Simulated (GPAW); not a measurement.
### How ZnS absorbs and reflects light

The structure is cubic, space group F-43m (No. 216). The conventional cell has a = 5.404 Å, b = 5.404 Å, c = 5.404 Å, α = 90.00°, β = 90.00°, γ = 90.00°. Zn has 4 S at 2.34 Å nearest. S has 4 Zn at 2.34 Å nearest. Farther neighbours and most contacts between anions are not listed.

```yaml
method: DFT, PBE, plane-wave PAW (GPAW data sets), scalar-relativistic, RPA, optical limit (and 2 further levels or steps)
program: GPAW 26.7.0
settings_of_one_run: response mesh 13×13×13, line width 0.12 eV, local field cutoff 70 eV, cutoff 550 eV, RPA kernel
cost: 3 runs, 3.6 min in all on 1 thread of Arm Neoverse V1, shared host (the runs of this entry)
notes: The database entry behind the starting cell differs from later determinations by our own check (about 0.1 % short). In this version of GPAW the matrix elements of the optical limit are incomplete, which can lower ε − 1 by up to a tenth where first-row anions or d states rule, and shift it by more in d metals. Excitons and phonon-assisted transitions are missing; PBE gaps are as a rule too small, which pulls the onset down and ε∞ up. Distinct maxima of Im ε, read by a parabola through the highest points, lie at 4.61 eV (6.4), 5.94 eV (12), 6.33 eV (11) and 7.64 eV (6.3).
electronic_dielectric_constant_eps_infinity_mean_over_x_y_and_z_by_symmetry_where_fewer_were_run_rpa: 5.58
main_peak_of_im_epsilon_first_axis: 5.94 eV
```

At this level (PBE, RPA) ZnS has ε∞ = 5.58 and n = 2.38 at 1550 nm, and Im ε peaks at 5.9 eV. On the mesh the gap is 2.10 eV and the least direct gap 2.10 eV.

[Machine, clock and banner lines and Python warnings are left out of the logs.]

[Logs are printed without paths, hosts, clocks, repeated set-up lines and the standing remarks that a program may print on its own settings, such as how far it seeks lower states.]

[Hosts, paths, dates, database ids (printed as entryN), source tags and the programs' standing remarks are cut or masked in the printed files.]
